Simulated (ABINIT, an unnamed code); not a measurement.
## HCl (Imm2): one start, several treatments of the self-energy

Aim: compare treatments of exchange, screening and correlation for the gap of HCl (Imm2).

Calculated with ABINIT 10.8.3; LDA and many-body steps on it, plane waves.

## 1. The starting structure

It takes space group Imm2 (No. 44, orthorhombic). Conventional cell: a = 4.251 Å, b = 5.748 Å, c = 4.344 Å, α = 90.00°, β = 90.00°, γ = 90.00°. Nearest to H lie 1 Cl at 1.28 Å. Nearest to Cl lie 1 H at 1.28 Å. Farther neighbours and most contacts between anions are not listed.

The cell and positions are those that the Materials Project relaxed with its own functionals (PBE, PBE+U or r2SCAN), kept fixed.

## 2. Empty states on the mesh, 4×4×4 mesh, 170 bands

This step: ABINIT 10.8.3; DFT, LDA, plane waves, norm-conserving pseudopotentials.

The sums over transitions need many empty states on a uniform mesh; this step solves for them.

The input, run.abi:

```
acell 3*1.0 Angstrom
rprim 
  -2.125369000000 2.874181000000 2.171904000000
  2.125369000000 -2.874181000000 2.171904000000
  2.125369000000 2.874181000000 -2.171904000000
ntypat 2
znucl 1 17
natom 2
typat 1 2
xred 
  0.686524000000 0.686524000000 0.000000000000
  0.981476000000 0.981476000000 0.000000000000
pp_dirpath "pseudos"
pseudos "H.upf, Cl.upf"
ecut 31
ngkpt 4 4 4
nshiftk 1
shiftk 0 0 0
kptopt 1
chksymbreak 0
irdden 1
istwfk *1
nband 170
prtvol 0
optdriver 6
gwr_task "HDIAGO"
paral_kgb 0
occopt 1
indata_prefix "in"
outdata_prefix "out"
tmpdata_prefix "tmp"
```

The run is started by

```sh
$ OMP_NUM_THREADS=1 mpirun -n 4 abinit run.abi > log
```

Output:

```text
.Version 10.8.3 of ABINIT. v10.8.2 released Aug 2026.

 Symmetries : space group Im m 2 (# 44); Bravais oI (body-center ortho.)
[... echo of the input left out ...]
== DATASET  1 ==================================================================
-   mpi_nproc: 4, omp_nthreads: 1 (-1 if OMP is not activated)

--- !DatasetInfo
iteration_state: {dtset: 1, }
dimensions: {natom: 2, nkpt: 18, mband: 170, nsppol: 1, nspinor: 1, nspden: 1, mpw: 2970, }
cutoff_energies: {ecut:  31.0, pawecutdg:  -1.0, }
[...]
Direct band gap semiconductor
 Fundamental gap:     4.804 (eV)
   VBM:    -4.116 (eV) at k: [ 0.0000E+00,  0.0000E+00,  0.0000E+00]
   CBM:     0.687 (eV) at k: [ 0.0000E+00,  0.0000E+00,  0.0000E+00]
 Direct gap:         4.804 (eV) at k: [ 0.0000E+00,  0.0000E+00,  0.0000E+00]

== END DATASET(S) ==============================================================
================================================================================

 -outvars: echo values of variables after computation  --------
           etotal      0.0000000000E+00
            nband         170
             nkpt          18
          spgroup          44
 [... the other variables as echoed above ...]

 Calculation completed.
```

It took 72 s on 4 MPI ranks of Intel Xeon Platinum 8488C (Sapphire Rapids), shared host; peak memory 2.2 GiB.

This step gave:

```
gap                                                           : 4.804 eV
k of the valence top                                          : 0, 0, 0
k of the conduction bottom                                    : 0, 0, 0
least direct gap                                              : 4.804 eV
k points computed                                             : 18
lowest point of the top converged band, above the valence top : 115.3017 eV
```

On this mesh the gap is 4.804 eV.

The density comes from a self-consistent run that is not shown.

## 3. Screening, 4×4×4 mesh, 68 bands, screening to 141.5 eV

The RPA dielectric matrix is built and inverted for each q.

This step: RPA screening on LDA, plane waves, norm-conserving pseudopotentials.

run.abi: that of step 2 with these lines changed.

```diff
@@ -20,10 +20,11 @@
 chksymbreak 0
-irdden 1
 istwfk *1
-nband 170
-prtvol 0
-optdriver 6
-gwr_task "HDIAGO"
-paral_kgb 0
 occopt 1
+irdwfk 1
+optdriver 3
+nband 68
+ecuteps 5.2
+inclvkb 2
+awtr 1
+symchi 1
 indata_prefix "in"
```

Output:

```text
.Version 10.8.3 of ABINIT. v10.8.2 released Aug 2026.

 Symmetries : space group Im m 2 (# 44); Bravais oI (body-center ortho.)
[... echo of the input left out ...]
== DATASET  1 ==================================================================
-   mpi_nproc: 4, omp_nthreads: 1 (-1 if OMP is not activated)

--- !DatasetInfo
iteration_state: {dtset: 1, }
dimensions: {natom: 2, nkpt: 18, mband: 68, nsppol: 1, nspinor: 1, nspden: 1, mpw: 2970, }
cutoff_energies: {ecut:  31.0, pawecutdg:  -1.0, }
electrons: {nelect:   8.00000000E+00, charge:   0.00000000E+00, occopt:   1.00000000E+00, tsmear:   1.00000000E-02, }

 SCREENING: Calculation of the susceptibility and dielectric matrices

 Based on a program developped by R.W. Godby, V. Olevano, G. Onida, and L. Reining.
 Incorporated in ABINIT by V. Olevano, G.-M. Rignanese, and M. Torrent.
.Using double precision arithmetic ; gwpc =  8

[... cell and pseudopotentials left out ...]
--------------------------------------------------------------------------------

 ==== K-mesh for the wavefunctions ====
 Number of points in the irreducible wedge :    18
[... list of points left out ...]
 Together with  4 symmetry operations and time-reversal symmetry
 yields    64 points in the full Brillouin Zone.

 ==== Q-mesh for the screening function ====
 Number of points in the irreducible wedge :    18
[... list of points left out ...]
 Together with  4 symmetry operations and time-reversal symmetry
 yields    64 points in the full Brillouin Zone.

 setmesh: FFT mesh size selected  =    24x   24x   24
          total number of points  =        13824

 vcoul_init : cutoff-mode = AUXILIARY_FUNCTION
 q-points for optical limit:   1
     1)      0.000010    0.000020    0.000030

- screening: taking advantage of time-reversal symmetry
- Maximum band index for partially occupied states nbvw = 4
- Remaining bands to be divided among processors   nbcw = 64
- Number of bands treated by each node ~16

 Number of electrons calculated from density =    8.0000; Expected =    8.0000
 average of density, n =  0.022338
 r_s =    2.2027
 omega_plasma =   14.4171 [eV]

 calculating chi0 at frequencies [eV] :
  1    0.000000E+00    0.000000E+00
  2    0.000000E+00    1.441709E+01

--------------------------------------------------------------------------------
  q-point number  1        q = ( 0.000000, 0.000000, 0.000000) [r.l.u.]
--------------------------------------------------------------------------------
[... chi0 elements left out ...]
 For q-point:  0.000010 0.000020 0.000030
  dielectric constant =   1.7845
  dielectric constant without local fields =   2.1166

  Average fulfillment of the sum rule on Im[epsilon] for q-point    1 :     70.81  [%]
[... wings left out ...]
  q-point number  2        q = ( 0.250000, 0.000000, 0.000000) [r.l.u.]
--------------------------------------------------------------------------------
[... chi0 elements left out ...]
  Average fulfillment of the sum rule on Im[epsilon] for q-point    2 :     80.65  [%]

 [... 16 further q-points ...]
```

It took 16 s on 4 MPI ranks; peak memory 0.68 GiB; 64 s of CPU time.

Numbers from this step:

* ε∞ with local fields, on this mesh, along the program's q direction: 1.784
* the same without local fields: 2.117
* plasma frequency: 14.42 eV
* plane waves in the screening matrix: 189

Local fields lower ε∞ by 16 %. On a Γ-centred mesh this coarse the value itself is usually too large, while a short band sum pulls it down.

## 4. G0W0, Godby-Needs plasmon pole

The self-energy is evaluated for the states that the input lists, and the levels follow from it, in one-shot runs by the linearised quasiparticle equation.

This step: G0W0 on LDA, plane waves, norm-conserving pseudopotentials.

run.abi: that of step 3 with these lines changed.

```diff
@@ -23,8 +23,15 @@
 irdwfk 1
-optdriver 3
+optdriver 4
 nband 68
+gwcalctyp 0
+ecutsigx 31
+symsigma 1
+nkptgw 1
+kptgw 
+  0.0000000000 0.0000000000 0.0000000000
+bdgw 
+  3 6
 ecuteps 5.2
-inclvkb 2
-awtr 1
-symchi 1
+irdscr 1
+ppmodel 1
 indata_prefix "in"
```

Output:

```text
.Version 10.8.3 of ABINIT. v10.8.2 released Aug 2026.

 Symmetries : space group Im m 2 (# 44); Bravais oI (body-center ortho.)
[... echo of the input left out ...]
== DATASET  1 ==================================================================
-   mpi_nproc: 4, omp_nthreads: 1 (-1 if OMP is not activated)

--- !DatasetInfo
iteration_state: {dtset: 1, }
dimensions: {natom: 2, nkpt: 18, mband: 68, nsppol: 1, nspinor: 1, nspden: 1, mpw: 2970, }
cutoff_energies: {ecut:  31.0, pawecutdg:  -1.0, }
electrons: {nelect:   8.00000000E+00, charge:   0.00000000E+00, occopt:   1.00000000E+00, tsmear:   1.00000000E-02, }

 SIGMA: Calculation of the GW corrections

 Based on a program developped by R.W. Godby, V. Olevano, G. Onida, and L. Reining.
 Incorporated in ABINIT by V. Olevano, G.-M. Rignanese, and M. Torrent.
.Using double precision arithmetic ; gwpc =  8

[... cell and pseudopotentials left out ...]
--------------------------------------------------------------------------------

 ==== K-mesh for the wavefunctions ====
 Number of points in the irreducible wedge :    18
[... list of points left out ...]
 Together with  4 symmetry operations and time-reversal symmetry
 yields    64 points in the full Brillouin Zone.

 ==== Q-mesh for screening function ====
 Number of points in the irreducible wedge :    18
[... list of points left out ...]
 Together with  4 symmetry operations and time-reversal symmetry
 yields    64 points in the full Brillouin Zone.

 vcoul_init : cutoff-mode = AUXILIARY_FUNCTION
 q-points for optical limit:   1
     1)      0.000010    0.000020    0.000030
 setmesh: FFT mesh size selected  =    45x   45x   45
          total number of points  =        91125

 Number of electrons calculated from density =    8.0000; Expected =    8.0000
 average of density, n =  0.022338
 r_s =    2.2027
 omega_plasma =   14.4171 [eV]

 === KS Band Gaps ===
  >>>> For spin  1
   Minimum direct gap =   4.8039 [eV], located at k-point      :   0.0000  0.0000  0.0000
   Fundamental gap    =   4.8039 [eV], Top of valence bands at :   0.0000  0.0000  0.0000
                                       Bottom of conduction at :   0.0000  0.0000  0.0000
 SIGMA fundamental parameters:
 PLASMON POLE MODEL  1
 number of plane-waves for SigmaX                 2929
 number of plane-waves for SigmaC and W            189
 number of plane-waves for wavefunctions          2929
 number of bands                                    68
 number of independent spin polarizations            1
 number of spinorial components                      1
 number of k-points in IBZ                          18
 number of q-points in IBZ                          18
 number of symmetry operations                       4
 number of k-points in BZ                           64
 number of q-points in BZ                           64
 number of frequencies for dSigma/dE                 9
 frequency step for dSigma/dE [eV]                0.25
 number of omega for Sigma on real axis              0
 max omega for Sigma on real axis  [eV]           0.00
 zcut for avoiding poles [eV]                     0.10

 EPSILON^-1 parameters (SCR file):
 dimension of the eps^-1 matrix on file            189
 dimension of the eps^-1 matrix used               189
 number of plane-waves for wavefunctions          2929
 number of bands                                    68
 number of q-points in IBZ                          18
 number of frequencies                               2
 number of real frequencies                          1
 number of imag frequencies                          1

 matrix elements of self-energy operator (all in [eV])

 Perturbative Calculation

--- !SelfEnergy_ee
iteration_state: {dtset: 1, }
kpoint     : [   0.000,    0.000,    0.000, ]
spin       : 1
KS_gap     :    4.804
QP_gap     :    9.116
Delta_QP_KS:    4.312
data: !SigmaeeData |
     Band     E0 <VxcDFT>   SigX SigC(E0)      Z dSigC/dE  Sig(E)    E-E0       E
        3  -4.126 -14.190 -19.043   1.698   0.823  -0.216 -16.785  -2.595  -6.721
        4  -4.116 -14.184 -19.052   1.695   0.823  -0.216 -16.794  -2.610  -6.727
        5   0.687  -7.481  -3.244  -2.297   0.878  -0.139  -5.778   1.702   2.390
        6   4.450  -9.304  -4.337  -2.402   0.864  -0.157  -7.087   2.217   6.667

== END DATASET(S) ==============================================================
================================================================================

 -outvars: echo values of variables after computation  --------
           etotal      0.0000000000E+00
            nband          68
             nkpt          18
          spgroup          44
 [... the other variables as echoed above ...]

 Calculation completed.
```

Wall time 3.9 s (4 MPI ranks); peak memory 0.67 GiB.

This step gave:

```yaml
g0w0_gap_on_the_points_computed: 9.111 eV
starting_gap_on_the_mesh: 4.804 eV
k_of_the_valence_top: 0, 0, 0
k_of_the_conduction_bottom: 0, 0, 0
z_at_the_valence_top: 0.823
z_at_the_conduction_bottom: 0.878
least_direct_g0w0_gap_on_the_computed_points: 9.111 eV
```

The gap on the mesh goes from 4.80 eV to 9.11 eV, a correction of +4.31 eV.

## 5. G0W0, von der Linden-Horsch plasmon pole

run.abi: that of step 4 with these lines changed.

```diff
@@ -35,3 +35,3 @@
 irdscr 1
-ppmodel 1
+ppmodel 3
 indata_prefix "in"
```

Output:

```text
.Version 10.8.3 of ABINIT. v10.8.2 released Aug 2026.

 Symmetries : space group Im m 2 (# 44); Bravais oI (body-center ortho.)
[... echo of the input left out ...]
== DATASET  1 ==================================================================
-   mpi_nproc: 4, omp_nthreads: 1 (-1 if OMP is not activated)

--- !DatasetInfo
iteration_state: {dtset: 1, }
dimensions: {natom: 2, nkpt: 18, mband: 68, nsppol: 1, nspinor: 1, nspden: 1, mpw: 2970, }
cutoff_energies: {ecut:  31.0, pawecutdg:  -1.0, }
electrons: {nelect:   8.00000000E+00, charge:   0.00000000E+00, occopt:   1.00000000E+00, tsmear:   1.00000000E-02, }

 SIGMA: Calculation of the GW corrections

 Based on a program developped by R.W. Godby, V. Olevano, G. Onida, and L. Reining.
 Incorporated in ABINIT by V. Olevano, G.-M. Rignanese, and M. Torrent.
.Using double precision arithmetic ; gwpc =  8

[... cell and pseudopotentials left out ...]
--------------------------------------------------------------------------------

 ==== K-mesh for the wavefunctions ====
 Number of points in the irreducible wedge :    18
[... list of points left out ...]
 Together with  4 symmetry operations and time-reversal symmetry
 yields    64 points in the full Brillouin Zone.

 ==== Q-mesh for screening function ====
 Number of points in the irreducible wedge :    18
[... list of points left out ...]
 Together with  4 symmetry operations and time-reversal symmetry
 yields    64 points in the full Brillouin Zone.

 vcoul_init : cutoff-mode = AUXILIARY_FUNCTION
 q-points for optical limit:   1
     1)      0.000010    0.000020    0.000030
 setmesh: FFT mesh size selected  =    45x   45x   45
          total number of points  =        91125

 Number of electrons calculated from density =    8.0000; Expected =    8.0000
[...]
number of k-points in IBZ                          18
 number of q-points in IBZ                          18
 number of symmetry operations                       4
 number of k-points in BZ                           64
 number of q-points in BZ                           64
 number of frequencies for dSigma/dE                 9
 frequency step for dSigma/dE [eV]                0.25
 number of omega for Sigma on real axis              0
 max omega for Sigma on real axis  [eV]           0.00
 zcut for avoiding poles [eV]                     0.10

 EPSILON^-1 parameters (SCR file):
 dimension of the eps^-1 matrix on file            189
 dimension of the eps^-1 matrix used               189
 number of plane-waves for wavefunctions          2929
 number of bands                                    68
 number of q-points in IBZ                          18
 number of frequencies                               2
 number of real frequencies                          1
 number of imag frequencies                          1

 matrix elements of self-energy operator (all in [eV])

 Perturbative Calculation

--- !SelfEnergy_ee
iteration_state: {dtset: 1, }
kpoint     : [   0.000,    0.000,    0.000, ]
spin       : 1
KS_gap     :    4.804
QP_gap     :    9.494
Delta_QP_KS:    4.690
data: !SigmaeeData |
     Band     E0 <VxcDFT>   SigX SigC(E0)      Z dSigC/dE  Sig(E)    E-E0       E
        3  -4.126 -14.190 -19.043   1.357   0.886  -0.128 -17.289  -3.099  -7.225
        4  -4.116 -14.184 -19.052   1.353   0.887  -0.128 -17.301  -3.117  -7.233
        5   0.687  -7.481  -3.244  -2.540   0.927  -0.079  -5.908   1.573   2.260
        6   4.450  -9.304  -4.337  -2.591   0.920  -0.087  -7.118   2.186   6.636

== END DATASET(S) ==============================================================
================================================================================

 -outvars: echo values of variables after computation  --------
           etotal      0.0000000000E+00
            nband          68
             nkpt          18
          spgroup          44
 [... the other variables as echoed above ...]

 Calculation completed.
```

Wall time 3.4 s (4 MPI ranks); peak memory 0.64 GiB; 13 s of CPU time.

This step gave:

```
G0W0 gap on the points computed              : 9.485 eV
starting gap on the mesh                     : 4.804 eV
k of the valence top                         : 0, 0, 0
k of the conduction bottom                   : 0, 0, 0
Z at the valence top                         : 0.886
Z at the conduction bottom                   : 0.927
least direct G0W0 gap on the computed points : 9.485 eV
```

Against G0W0 in ABINIT (4×4×4 mesh, 68 bands, screening to 141.5 eV, Godby-Needs plasmon pole), the gap moves by +0.374 eV.

## 6. G0W0, Hybertsen-Louie plasmon pole

run.abi: that of step 5 with these lines changed.

```diff
@@ -35,3 +35,3 @@
 irdscr 1
-ppmodel 3
+ppmodel 2
 indata_prefix "in"
```

Output:

```text
.Version 10.8.3 of ABINIT. v10.8.2 released Aug 2026.

 Symmetries : space group Im m 2 (# 44); Bravais oI (body-center ortho.)
[... echo of the input left out ...]
== DATASET  1 ==================================================================
-   mpi_nproc: 4, omp_nthreads: 1 (-1 if OMP is not activated)

--- !DatasetInfo
iteration_state: {dtset: 1, }
dimensions: {natom: 2, nkpt: 18, mband: 68, nsppol: 1, nspinor: 1, nspden: 1, mpw: 2970, }
cutoff_energies: {ecut:  31.0, pawecutdg:  -1.0, }
[...]
4  -4.116 -14.184 -19.052   1.422   0.857  -0.167 -17.137  -2.953  -7.069
        5   0.687  -7.481  -3.244  -2.444   0.900  -0.111  -5.867   1.614   2.301
        6   4.450  -9.304  -4.337  -2.502   0.892  -0.121  -7.105   2.199   6.649

== END DATASET(S) ==============================================================
================================================================================

 -outvars: echo values of variables after computation  --------
           etotal      0.0000000000E+00
            nband          68
             nkpt          18
          spgroup          44
 [... the other variables as echoed above ...]

 Calculation completed.
```

It took 3.9 s on 4 MPI ranks; peak memory 0.64 GiB; 15 s of CPU time.

This step gave:

- G0W0 gap on the points computed: 9.370 eV
- starting gap on the mesh: 4.804 eV
- k of the valence top: 0, 0, 0
- k of the conduction bottom: 0, 0, 0
- least direct G0W0 gap on the computed points: 9.370 eV

Against G0W0 in ABINIT (4×4×4 mesh, 68 bands, screening to 141.5 eV, Godby-Needs plasmon pole), the gap moves by +0.259 eV.

(Part 1 of 2 ends here.)

[Paths, hosts, dates, memory and timing lines, banners, echoed tables and standing remarks are left out of the program output.]

[Logs are printed without paths, hosts, clocks, repeated set-up lines and the standing remarks that a program may print on its own settings, such as how far it seeks lower states.]

[Runs of the session that timed out or met a known fault of the program may be left out.]

[Hosts, paths, dates, database ids (printed as entryN), source tags and the programs' standing remarks are cut or masked in the printed files.]

[G0W0 gaps are taken among the corrected bands and points alone; a level outside them can change the order at an edge.]

[Where the unnamed code stands beside ABINIT at settings called matched, ABINIT's density can come from a denser mesh and the files from another edition; pairs whose starting gaps differed by over 0.03 eV were left out, so agreement reads better than it is.]
